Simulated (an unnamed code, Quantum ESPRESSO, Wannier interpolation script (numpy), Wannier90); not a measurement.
# Berry curvature and Hall response of Ni, part 2 of 3

Wanted: a Wannier model of Ni with spin–orbit coupling, checked against the run, and its Hall response.

Quantum ESPRESSO and Wannier90; PBEsol, plane waves, spinors with spin–orbit coupling; Wannier interpolation.

So far. Step 2 (SCF on spinors): The run ends ferromagnetic, in the typed pattern.

**7. Check of the interpolation**

Level of this step: PBEsol plane-wave DFT on spinors with spin-orbit coupling, PseudoDojo norm-conserving fully relativistic potentials; Wannier interpolation (Wannier90).

Before any sum the model is held against the path.

w.win reads:

```
(the same file with)
geninterp = true
```

Run with:

```bash
$ OMP_NUM_THREADS=1 postw90.x w > geninterp.out
```

The program printed:

```text
[excerpt: banners, tables of k-points and intermediate centres left out]
                                    SYSTEM
                                    ------
                              Lattice Vectors (Ang)
                    a_1     0.000000   1.761935   1.761935
                    a_2     1.761935   0.000000   1.761935
                    a_3     1.761935   1.761935   0.000000
                   Unit Cell Volume:      10.93955  (Ang^3)
                        Reciprocal-Space Vectors (Ang^-1)
                    b_1    -1.783035   1.783035   1.783035
                    b_2     1.783035  -1.783035   1.783035
                    b_3     1.783035   1.783035  -1.783035
 *----------------------------------------------------------------------------*
 |   Site       Fractional Coordinate          Cartesian Coordinate (Ang)     |
 +----------------------------------------------------------------------------+
 | ni   1   0.00000   0.00000   0.00000   |    0.00000   0.00000   0.00000    |
 *----------------------------------------------------------------------------*
 *-------------------------------- POSTW90 -----------------------------------*
 |  Number of Wannier Functions               :                18             |
 |  Number of electrons per state             :                 1             |
 |  Scissor shift applied to conduction bands :             0.000             |
 |  Number of valence bands                   :       not defined             |
 |  Fermi energy (eV)                         :             0.000             |
 |  Output verbosity (1=low, 5=high)          :                 1             |
 |  Timing Level (1=low, 5=high)              :                 1             |
 |  Optimisation (0=memory, 3=speed)          :                 3             |
[... cut ...]
 |  Global interpolation k-points defined     :                 F             |
 *----------------------------------------------------------------------------*
 *----------------------------------------------------------------------------*
 *------------------------Generic Band Interpolation--------------------------*
 |  Compute Properties at given k-points      :                 T             |
 |  Calculate band gradients                  :                 F             |
 |  Write data into a single file             :                 T             |
 *----------------------------------------------------------------------------*
 *---------------------------------- K-MESH ----------------------------------*
 +----------------------------------------------------------------------------+
 |                    Distance to Nearest-Neighbour Shells                    |
 |                    ------------------------------------                    |
 |          Shell             Distance (Ang^-1)          Multiplicity         |
 |          -----             -----------------          ------------         |
 +----------------------------------------------------------------------------+
 | The b-vectors are chosen automatically                                     |
 | The following shells are used:                       1                     |
 +----------------------------------------------------------------------------+
 |                        Shell   # Nearest-Neighbours                        |
 |                        -----   --------------------                        |
 |                          1               8                                 |
 +----------------------------------------------------------------------------+
 | Completeness relation is fully satisfied [Eq. (B1), PRB 56, 12847 (1997)]  |
 +----------------------------------------------------------------------------+
 |                  b_k Vectors (Ang^-1) and Weights (Ang^2)                  |
 |                  ----------------------------------------                  |
 |            No.         b_k(x)      b_k(y)      b_k(z)        w_b           |
 |            ---        --------------------------------     --------        |
 +----------------------------------------------------------------------------+
 |                           b_k Directions (Ang^-1)                          |
 |                           -----------------------                          |
 |            No.           x           y           z                         |
 |            ---        --------------------------------                     |
 +----------------------------------------------------------------------------+
 Reading restart information from file w.chk :
 written on   at 19:27:10 ... done
 *---------------------------------------------------------------------------*
 |                      Generic Band Interpolation routines                  |
 *---------------------------------------------------------------------------*
 |                                All done.                                  |
 *---------------------------------------------------------------------------*
 All done: postw90 exiting
```

Wannier model against the run's bands. Electronic bands along the path, in eV, zero at the Fermi level; # counts the bands kept:

| point | #7 | #8 | #9 | #10 | #11 | #12 |
| --- | --- | --- | --- | --- | --- | --- |
| Γ | -1.70 | -1.66 | -1.33 | -1.32 | -0.61 | -0.61 |
| halfway | -1.70 | -1.35 | -1.01 | -0.81 | -0.80 | -0.25 |
| X | -0.56 | 0.12 | 0.40 | 0.41 | 2.13 | 2.16 |
| halfway | -0.66 | -0.47 | -0.05 | 0.33 | 3.35 | 3.52 |
| U | -1.19 | -0.84 | -0.46 | 0.12 | 5.72 | 5.96 |
| halfway | -1.47 | -0.76 | -0.74 | 0.21 | 6.27 | 6.50 |
| K | -1.19 | -0.84 | -0.46 | 0.12 | 5.72 | 5.96 |
| halfway | -1.78 | -1.68 | -1.08 | -0.99 | -0.50 | 0.30 |
| Γ | -1.70 | -1.66 | -1.33 | -1.32 | -0.61 | -0.61 |
| halfway | -1.57 | -1.45 | -1.31 | -1.25 | -0.53 | -0.47 |
| L | -0.73 | -0.67 | -0.38 | -0.34 | 0.16 | 0.21 |

The same for DFT:

| point | #7 | #8 | #9 | #10 | #11 | #12 |
| --- | --- | --- | --- | --- | --- | --- |
| Γ | -1.70 | -1.66 | -1.33 | -1.32 | -0.61 | -0.61 |
| X | -0.56 | 0.12 | 0.40 | 0.41 | 2.26 | 2.28 |
| U | -1.19 | -0.84 | -0.46 | 0.13 | 5.55 | 5.80 |
| K | -1.19 | -0.84 | -0.46 | 0.12 | 5.55 | 5.80 |
| Γ | -1.70 | -1.66 | -1.33 | -1.32 | -0.61 | -0.61 |
| L | -0.73 | -0.68 | -0.48 | -0.43 | 0.15 | 0.20 |

This step gave:

```
miss along the path near the Fermi energy, r.m.s.  : 0.0137 eV
miss along the path near the Fermi energy, largest : 0.0963 eV
```

**8. Hall conductivity by postw90**

postw90 sums the same curvature point by point at zero temperature, here on a coarse mesh as a check of size and sign.

w.win reads:

```
(the same file with)
berry = true
berry_task = ahc
berry_kmesh = 35 35 35
berry_curv_adpt_kmesh = 3
berry_curv_adpt_kmesh_thresh = 200
fermi_energy_min = 17.3116
fermi_energy_max = 19.3116
fermi_energy_step = 0.1
```

Run with:

```bash
$ OMP_NUM_THREADS=1 mpirun -n 4 postw90.x w > ahc.out
```

The program printed:

```text
[excerpt: banners, tables of k-points and intermediate centres left out]
                                    SYSTEM
                                    ------
                              Lattice Vectors (Ang)
                    a_1     0.000000   1.761935   1.761935
                    a_2     1.761935   0.000000   1.761935
                    a_3     1.761935   1.761935   0.000000
                   Unit Cell Volume:      10.93955  (Ang^3)
                        Reciprocal-Space Vectors (Ang^-1)
                    b_1    -1.783035   1.783035   1.783035
                    b_2     1.783035  -1.783035   1.783035
                    b_3     1.783035   1.783035  -1.783035
 *----------------------------------------------------------------------------*
 |   Site       Fractional Coordinate          Cartesian Coordinate (Ang)     |
 +----------------------------------------------------------------------------+
 | ni   1   0.00000   0.00000   0.00000   |    0.00000   0.00000   0.00000    |
 *----------------------------------------------------------------------------*
 *-------------------------------- POSTW90 -----------------------------------*
 |  Number of Wannier Functions               :                18             |
 |  Number of electrons per state             :                 1             |
 |  Scissor shift applied to conduction bands :             0.000             |
 |  Number of valence bands                   :       not defined             |
 |  Fermi energy     :      21 steps from   17.312 to   19.312 eV             |
 |  Output verbosity (1=low, 5=high)          :                 1             |
 |  Timing Level (1=low, 5=high)              :                 1             |
 |  Optimisation (0=memory, 3=speed)          :                 3             |
[... cut ...]
 ==========    -0.6173    -0.6173  1176.4781
 Fermi energy (ev):   18.3116
  Points triggering refinement:   62( 0.14%)
 AHC (S/cm)       x          y          z
 ==========    -0.9784    -0.9784   767.6925
 Fermi energy (ev):   18.4116
  Points triggering refinement:  104( 0.24%)
 AHC (S/cm)       x          y          z
 ==========   -11.7096   -11.7096  1645.3425
 Fermi energy (ev):   18.5116
  Points triggering refinement:   56( 0.13%)
 AHC (S/cm)       x          y          z
 ==========    -4.5348    -4.5348  1200.0280
 Fermi energy (ev):   18.6116
  Points triggering refinement:    0( 0.00%)
 AHC (S/cm)       x          y          z
 ==========    -0.0000    -0.0000   961.7613
 Fermi energy (ev):   18.7116
  Points triggering refinement:    0( 0.00%)
 AHC (S/cm)       x          y          z
 ==========    -0.0000     0.0000   473.3760
 Fermi energy (ev):   18.8116
  Points triggering refinement:    0( 0.00%)
 AHC (S/cm)       x          y          z
 ==========    -0.0000    -0.0000   271.5142
 Fermi energy (ev):   18.9116
  Points triggering refinement:    0( 0.00%)
 AHC (S/cm)       x          y          z
 ==========    -0.0000     0.0000   210.6037
 Fermi energy (ev):   19.0116
  Points triggering refinement:    0( 0.00%)
 AHC (S/cm)       x          y          z
 ==========     0.0000     0.0000   184.5144
 Fermi energy (ev):   19.1116
  Points triggering refinement:    0( 0.00%)
 AHC (S/cm)       x          y          z
 ==========     0.0000     0.0000   138.9330
 Fermi energy (ev):   19.2116
  Points triggering refinement:    0( 0.00%)
 AHC (S/cm)       x          y          z
 ==========     0.0000     0.0000   115.8754
 Fermi energy (ev):   19.3116
  Points triggering refinement:    0( 0.00%)
 AHC (S/cm)       x          y          z
 ==========     0.0000     0.0000   100.4904
 All done: postw90 exiting
```

T = 0 K, mesh [35, 35, 35]. Table of anomalous Hall conductivity, xy by shift of the Fermi energy, zero at the Fermi energy typed for the model:

| shift of the Fermi energy (eV) | anomalous Hall conductivity, xy (S/cm) |
| --- | --- |
| -1.000 | -1285 |
| -0.900 | -1879 |
| -0.800 | -1514 |
| -0.700 | -2556 |
| -0.600 | -1534 |
| -0.500 | -521 |
| -0.400 | -384 |
| -0.300 | -23.7 |
| -0.200 | 242 |
| -0.100 | 1176 |
| 0.000 | 768 |
| 0.100 | 1645 |
| 0.200 | 1200 |
| 0.300 | 962 |
| 0.400 | 473 |
| 0.500 | 272 |
| 0.600 | 211 |
| 0.700 | 184 |
| 0.800 | 139 |
| 0.900 | 116 |
| 1.000 | 100 |

The scan is centred on the Fermi energy typed for the model. At zero temperature and on this coarse mesh it is a rough check: at zero shift it gives (-1, -1, 768) S/cm, and the dense sum at 300 K, made further on, gives (0, 0, 2301) at a Fermi energy moved by +18 meV. The two lie far apart, so the check confirms nothing.

**9. Orbital magnetisation by postw90**

The orbital magnetisation comes from the same model with one more set of matrix elements.

w.win reads:

```
(the same file with)
berry = true
berry_task = morb
berry_kmesh = 42 42 42
fermi_energy = 18.3116
```

Run with:

```bash
$ OMP_NUM_THREADS=1 mpirun -n 4 postw90.x w > morb.out
```

The program printed:

```text
[excerpt: banners, tables of k-points and intermediate centres left out]
                                    SYSTEM
                                    ------
                              Lattice Vectors (Ang)
                    a_1     0.000000   1.761935   1.761935
                    a_2     1.761935   0.000000   1.761935
                    a_3     1.761935   1.761935   0.000000
                   Unit Cell Volume:      10.93955  (Ang^3)
                        Reciprocal-Space Vectors (Ang^-1)
                    b_1    -1.783035   1.783035   1.783035
                    b_2     1.783035  -1.783035   1.783035
                    b_3     1.783035   1.783035  -1.783035
 *----------------------------------------------------------------------------*
 |   Site       Fractional Coordinate          Cartesian Coordinate (Ang)     |
 +----------------------------------------------------------------------------+
 | ni   1   0.00000   0.00000   0.00000   |    0.00000   0.00000   0.00000    |
 *----------------------------------------------------------------------------*
 *-------------------------------- POSTW90 -----------------------------------*
 |  Number of Wannier Functions               :                18             |
 |  Number of electrons per state             :                 1             |
 |  Scissor shift applied to conduction bands :             0.000             |
 |  Number of valence bands                   :       not defined             |
 |  Fermi energy (eV)                         :            18.312             |
 |  Output verbosity (1=low, 5=high)          :                 1             |
 |  Timing Level (1=low, 5=high)              :                 1             |
 |  Optimisation (0=memory, 3=speed)          :                 3             |
[... cut ...]
 |  Upper eigenvalue for optical responses    :            21.977             |
 |  Using global smearing parameters                                          |
 |  Grid size                                 :    42 x  42 x  42             |
 |  Adaptive refinement                       :              none             |
 *----------------------------------------------------------------------------*
 *---------------------------------- K-MESH ----------------------------------*
 +----------------------------------------------------------------------------+
 |                    Distance to Nearest-Neighbour Shells                    |
 |                    ------------------------------------                    |
 |          Shell             Distance (Ang^-1)          Multiplicity         |
 |          -----             -----------------          ------------         |
 +----------------------------------------------------------------------------+
 | The b-vectors are chosen automatically                                     |
 | The following shells are used:                       1                     |
 +----------------------------------------------------------------------------+
 |                        Shell   # Nearest-Neighbours                        |
 |                        -----   --------------------                        |
 |                          1               8                                 |
 +----------------------------------------------------------------------------+
 | Completeness relation is fully satisfied [Eq. (B1), PRB 56, 12847 (1997)]  |
 +----------------------------------------------------------------------------+
 |                  b_k Vectors (Ang^-1) and Weights (Ang^2)                  |
 |                  ----------------------------------------                  |
 |            No.         b_k(x)      b_k(y)      b_k(z)        w_b           |
 |            ---        --------------------------------     --------        |
 +----------------------------------------------------------------------------+
 |                           b_k Directions (Ang^-1)                          |
 |                           -----------------------                          |
 |            No.           x           y           z                         |
 |            ---        --------------------------------                     |
 +----------------------------------------------------------------------------+
 Reading restart information from file w.chk :
 written on   at 19:27:10 ... done
 Reading overlaps from w.mmn in get_AA_R
 Reading overlaps from w.mmn in get_BB_R
 Reading uHu overlaps from w.uHu in get_CC_R
 Properties calculated in module  b e r r y
   * Orbital magnetization
 Interpolation grid: 42 42 42
 Fermi energy (ev) =   18.311600
 M_orb (bohr magn/cell)        x          y          z
 ======================      0.0000000057     0.0000000059    -0.0545351916
 All done: postw90 exiting
```

Hardware: 4 MPI ranks.

M_orb = (0.0000, 0.0000, -0.0545) μB a cell, in postw90's sign (it counts the electron's negative charge, so orbital angular momentum parallel to the spin gives a negative number along the spin axis). The atom-centred orbital moment of the model is 0.058 μB; the modern theory also counts itinerant currents.

(Part 2 of 3 ends here.)

[Logs and program files are shortened in this print: banners, set-up blocks, solver, clock and traceback lines can be left out without a mark of their own.]

[Logs are printed without paths, hosts, clocks, repeated set-up lines and the standing remarks that a program may print on its own settings, such as how far it seeks lower states.]

[Hosts, paths, dates, database ids (printed as entryN), source tags and the programs' standing remarks are cut or masked in the printed files.]

[Where a cell is said to come from a database of computed structures, the database is the Materials Project.]

[Lattice constants of own cells that a recipe calls measured were typed without a cited source.]

[This study's Quantum ESPRESSO runs used version 7.5.]
